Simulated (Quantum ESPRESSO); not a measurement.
## Collinear magnetic orders of MnAs with Quantum ESPRESSO

A self-consistent run ends on one state, which hangs on the start. Several orders of MnAs are started in Quantum ESPRESSO and their energies compared.

Calculated with Quantum ESPRESSO 7.5; LDA; plane waves with GBRV 1.5 LDA potentials, no spin-orbit coupling.

Report form: the programs' logs are mostly left out.

The database entry behind the starting cell differs from later determinations by our own check (0.1 to 0.3 % short, probably kX units), so it need not match the best structure at ambient conditions.

### 1. The starting structure

It takes space group P6_3/mmc (No. 194, hexagonal). Conventional cell: a = 3.710 Å, b = 3.710 Å, c = 5.691 Å, α = 90.00°, β = 90.00°, γ = 120.00°. Mn has 6 As at 2.57 Å and 2 Mn at 2.85 Å nearest. As has 6 Mn at 2.57 Å nearest. Farther neighbours are not listed.

Coordinates:

```cif
data_structure
_symmetry_space_group_name_H-M 'P 1'
_symmetry_Int_Tables_number 1
_cell_length_a 3.7100
_cell_length_b 3.7100
_cell_length_c 5.6910
_cell_angle_alpha 90.000
_cell_angle_beta 90.000
_cell_angle_gamma 120.000
_cell_volume 67.84
loop_
_atom_site_label
_atom_site_type_symbol
_atom_site_fract_x
_atom_site_fract_y
_atom_site_fract_z
_atom_site_occupancy
Mn1 Mn 0.00000 0.00000 0.00000 1
Mn2 Mn 0.00000 0.00000 0.50000 1
As3 As 0.33333 0.66667 0.25000 1
As4 As 0.66667 0.33333 0.75000 1
```

The cell comes from the Crystallography Open Database.

### 2. Run 1 (ferro ++)

The signs are those of the starting moments on the seeded atoms, the atoms that are given a moment.

ASE passes magmoms on as starting_magnetization. pw.x reads values of 1 or more as Bohr magnetons; where all are smaller, it reads them as fractions of the valence charge.

The input, pw.py:

```python
from ase import Atoms
from ase.calculators.espresso import Espresso, EspressoProfile

atoms = Atoms(['Mn', 'Mn', 'As', 'As'],
    cell=[[3.71, 0.0, 0.0],
         [-1.855, 3.21295425, 0.0],
         [0.0, 0.0, 5.691]],
    scaled_positions=[[0.0, 0.0, 0.0],
         [0.0, 0.0, 0.5],
         [0.33333333, 0.66666667, 0.25],
         [0.66666667, 0.33333333, 0.75]],
    pbc=True,
    magmoms=[3.5, 3.5, 0.0, 0.0])
input_data = {
    'control': {'calculation': 'scf', 'prefix': 'pwscf', 'outdir': './tmp', 'disk_io': 'nowf', 'tprnfor': True, 'tstress': True},
    'system': {'ecutwfc': 40.0, 'ecutrho': 280.0, 'nbnd': 32, 'occupations': 'smearing', 'smearing': 'fd', 'degauss': 0.00999582, 'nspin': 2},
    'electrons': {'conv_thr': 8e-09, 'electron_maxstep': 150, 'mixing_beta': 0.3},
}
atoms.calc = Espresso(
    profile=EspressoProfile(command='mpirun -n 2 pw.x -nk 2', pseudo_dir='pseudo'),
    pseudopotentials={'Mn': 'mn_lda_v1.5.uspp.F.UPF', 'As': 'as_lda_v1.uspp.F.UPF'},
    input_data=input_data,
    kpts=(8, 8, 8),
    koffset=(0, 0, 0))
atoms.get_potential_energy()
energy = atoms.calc.results['free_energy']
print(f'free energy: {energy:.6f} eV')
print('site moments (muB):', atoms.get_magnetic_moments().round(3))
```

Command:

```console
> OMP_NUM_THREADS=1 python3 pw.py > pw.log
```

Wall time 70 s (2 MPI ranks of Arm Neoverse V1, shared host); peak memory 0.39 GiB.

Spin moment in the atom's sphere by atom:

```csv
atom,spin moment in the atom's sphere (μB)
Mn1,2.92
Mn2,2.92
As3,-0.10
As4,-0.10
```

Read from the output:

```yaml
smearing_term_ts: 0.1842 eV
pressure: -13.63 GPa
magnetization: 5.856 μB
absolute_magnetization: 6.47 μB
final_state: ferromagnetic
```

### 3. Run 2 (antiferro +−)

Edit pw.py of step 2 so:

```diff
@@ -12,6 +12,6 @@
     pbc=True,
-    magmoms=[3.5, 3.5, 0.0, 0.0])
+    magmoms=[3.5, -3.5, 0.0, 0.0])
 input_data = {
     'control': {'calculation': 'scf', 'prefix': 'pwscf', 'outdir': './tmp', 'disk_io': 'nowf', 'tprnfor': True, 'tstress': True},
-    'system': {'ecutwfc': 40.0, 'ecutrho': 280.0, 'nbnd': 32, 'occupations': 'smearing', 'smearing': 'fd', 'degauss': 0.00999582, 'nspin': 2},
+    'system': {'ecutwfc': 40.0, 'ecutrho': 280.0, 'nbnd': 28, 'occupations': 'smearing', 'smearing': 'fd', 'degauss': 0.00999582, 'nspin': 2},
     'electrons': {'conv_thr': 8e-09, 'electron_maxstep': 150, 'mixing_beta': 0.3},
```

Command:

```console
> OMP_NUM_THREADS=1 python3 pw.py > pw.log
```

Run time: 91 s. Hardware: 2 MPI ranks; peak memory 0.44 GiB.

Spin moment in the atom's sphere by atom:

```csv
atom,spin moment in the atom's sphere (μB)
Mn1,2.78
Mn2,-2.78
As3,0.00
As4,0.00
```

This step gave:

- smearing term TS: 0.2317 eV
- pressure: -15.26 GPa
- magnetization: 0 μB
- absolute magnetization: 6.041 μB
- final state: antiferromagnetic

### 4. Run 3 (antiferro q=(0,0,1/2) +−+−)

The cell is doubled to 8 atoms to hold this order. The wavevector q is in fractions of the reciprocal vectors of the crystal's primitive cell, as the cells of these inputs are built from it; moments change sign between cells as cos(2π q·R).

The input, pw.py:

```python
from ase import Atoms
from ase.calculators.espresso import Espresso, EspressoProfile

atoms = Atoms(['Mn', 'Mn', 'Mn', 'Mn', 'As', 'As', 'As', 'As'],
    cell=[[3.71, 0.0, 0.0],
         [-1.855, 3.21295425, 0.0],
         [0.0, 0.0, 11.382]],
    scaled_positions=[[0.0, 0.0, 0.0],
         [0.0, 0.0, 0.5],
         [0.0, 0.0, 0.25],
         [0.0, 0.0, 0.75],
         [0.33333333, 0.66666667, 0.125],
         [0.33333333, 0.66666667, 0.625],
         [0.66666667, 0.33333333, 0.375],
         [0.66666667, 0.33333333, 0.875]],
    pbc=True,
    magmoms=[3.5, -3.5, 3.5, -3.5, 0.0, 0.0, 0.0, 0.0])
input_data = {
    'control': {'calculation': 'scf', 'prefix': 'pwscf', 'outdir': './tmp', 'disk_io': 'nowf', 'tprnfor': True, 'tstress': True},
    'system': {'ecutwfc': 40.0, 'ecutrho': 280.0, 'nbnd': 52, 'occupations': 'smearing', 'smearing': 'fd', 'degauss': 0.00999582, 'nspin': 2},
    'electrons': {'conv_thr': 1.6e-08, 'electron_maxstep': 150, 'mixing_beta': 0.3},
}
atoms.calc = Espresso(
    profile=EspressoProfile(command='mpirun -n 2 pw.x -nk 2', pseudo_dir='pseudo'),
    pseudopotentials={'Mn': 'mn_lda_v1.5.uspp.F.UPF', 'As': 'as_lda_v1.uspp.F.UPF'},
    input_data=input_data,
    kpts=(8, 8, 4),
    koffset=(0, 0, 0))
atoms.get_potential_energy()
energy = atoms.calc.results['free_energy']
print(f'free energy: {energy:.6f} eV')
print('site moments (muB):', atoms.get_magnetic_moments().round(3))
```

Command:

```console
> OMP_NUM_THREADS=1 python3 pw.py > pw.log
```

It took 3.6 min on 2 MPI ranks; peak memory 0.7 GiB; 7.2 min of CPU time.

Spin moment in the atom's sphere by atom:

```csv
atom,spin moment in the atom's sphere (μB)
Mn1,2.85
Mn2,-2.85
Mn3,2.85
Mn4,-2.85
As5,-0.10
As6,0.10
As7,0.00
As8,0.00
```

This step gave:

| Item | Value |
| --- | --- |
| smearing term TS | 0.3592 eV |
| pressure | -14.74 GPa |
| magnetization | 0 μB |
| absolute magnetization | 12.54 μB |
| final state | antiferromagnetic |

### 5. Start 4: antiferro q=(0,1/2,0) +−+−

This order needs a doubled cell of 8 atoms.

Edit pw.py of step 4 so:

```diff
@@ -5,12 +5,12 @@
     cell=[[3.71, 0.0, 0.0],
-         [-1.855, 3.21295425, 0.0],
-         [0.0, 0.0, 11.382]],
+         [-3.71, 6.4259085, 0.0],
+         [0.0, 0.0, 5.691]],
     scaled_positions=[[0.0, 0.0, 0.0],
+         [0.0, 0.5, 0.0],
          [0.0, 0.0, 0.5],
-         [0.0, 0.0, 0.25],
-         [0.0, 0.0, 0.75],
-         [0.33333333, 0.66666667, 0.125],
-         [0.33333333, 0.66666667, 0.625],
-         [0.66666667, 0.33333333, 0.375],
-         [0.66666667, 0.33333333, 0.875]],
+         [0.0, 0.5, 0.5],
+         [0.33333333, 0.33333333, 0.25],
+         [0.33333333, 0.83333333, 0.25],
+         [0.66666667, 0.16666667, 0.75],
+         [0.66666667, 0.66666667, 0.75]],
     pbc=True,
@@ -26,3 +26,3 @@
     input_data=input_data,
-    kpts=(8, 8, 4),
+    kpts=(8, 4, 8),
     koffset=(0, 0, 0))
```

Command:

```console
> OMP_NUM_THREADS=1 python3 pw.py > pw.log
```

Elapsed: 7.2 min, on 2 MPI ranks; peak memory 0.9 GiB; 14 min of CPU time.

Numbers from this step:

* smearing term TS: 0.4019 eV
* pressure: -14.85 GPa
* magnetization: 0 μB
* absolute magnetization: 12.24 μB
* final state: antiferromagnetic
* largest moment: 2.804 μB

### 6. Run 5, typed as no spin polarisation

The input, pw.py:

```python
from ase import Atoms
from ase.calculators.espresso import Espresso, EspressoProfile

atoms = Atoms(['Mn', 'Mn', 'As', 'As'],
    cell=[[3.71, 0.0, 0.0],
         [-1.855, 3.21295425, 0.0],
         [0.0, 0.0, 5.691]],
    scaled_positions=[[0.0, 0.0, 0.0],
         [0.0, 0.0, 0.5],
         [0.33333333, 0.66666667, 0.25],
         [0.66666667, 0.33333333, 0.75]],
    pbc=True)
input_data = {
    'control': {'calculation': 'scf', 'prefix': 'pwscf', 'outdir': './tmp', 'disk_io': 'nowf', 'tprnfor': True, 'tstress': True},
    'system': {'ecutwfc': 40.0, 'ecutrho': 280.0, 'nbnd': 28, 'occupations': 'smearing', 'smearing': 'fd', 'degauss': 0.00999582},
    'electrons': {'conv_thr': 8e-09, 'electron_maxstep': 150, 'mixing_beta': 0.3},
}
atoms.calc = Espresso(
    profile=EspressoProfile(command='mpirun -n 2 pw.x -nk 2', pseudo_dir='pseudo'),
    pseudopotentials={'Mn': 'mn_lda_v1.5.uspp.F.UPF', 'As': 'as_lda_v1.uspp.F.UPF'},
    input_data=input_data,
    kpts=(8, 8, 8),
    koffset=(0, 0, 0))
atoms.get_potential_energy()
energy = atoms.calc.results['free_energy']
print(f'free energy: {energy:.6f} eV')
```

Command:

```console
> OMP_NUM_THREADS=1 python3 pw.py > pw.log
```

Elapsed: 35 s, on 2 MPI ranks; peak memory 0.26 GiB; 70 s of CPU time.

Numbers from this step:

```
smearing term TS : 0.5293 eV
pressure         : -25.90 GPa
final state      : non-magnetic (no spin polarisation)
```

### 7. Energies of the orders

An order is kept where moments of 0.15 μB or more survive with the typed signs; meshes match where a doubled cell samples the same k points as the first cell.

Orders:

```csv
start,final state,typed order kept,energy over the lowest (meV a seeded atom),largest site moment (μB),net moment (μB a cell of the first run),mesh matched,CPU time (s)
ferro ++,ferromagnetic,yes,0,2.924,5.856,yes,138.8
antiferro +-,antiferromagnetic,yes,50.93,2.775,0,yes,182
"antiferro q=(0,0,1/2) +-+-",antiferromagnetic,yes,15.22,2.853,0,yes,433.1
"antiferro q=(0,1/2,0) +-+-",antiferromagnetic,yes,57.11,2.804,0,yes,860
no spin polarisation,non-magnetic,-,509,0,0,yes,69.83
```

### 8. What came out

```yaml
lowest_state_found: ferromagnetic (from ferro ++)
largest_site_moment: 2.92 μB
next_state_with_moments: antiferromagnetic, 15.2 meV a seeded atom higher
state_without_moments: 509 meV a seeded atom higher
```

What this shows: Forming the moments gains more than four times the spread of the orders, as local moments do. The smearing terms TS of the orders run from 90 to 116 meV a seeded atom, so the differences would change at a smaller width: an order with a larger TS is lowered more by the smearing. This is the lowest of 5 collinear or spinless starts, no proof of the ground state. Energies are free energies at an electronic temperature of 1580 K, which lowers moments and differences where the moments are itinerant.

[Logs and program files are shortened in this print: banners, set-up blocks, solver, clock and traceback lines can be left out without a mark of their own.]

[Logs are printed without paths, hosts, clocks, repeated set-up lines and the standing remarks that a program may print on its own settings, such as how far it seeks lower states.]

[Hosts, paths, dates, database ids (printed as entryN), source tags and the programs' standing remarks are cut or masked in the printed files.]

[Where a cell is said to come from a database of computed structures, the database is the Materials Project.]
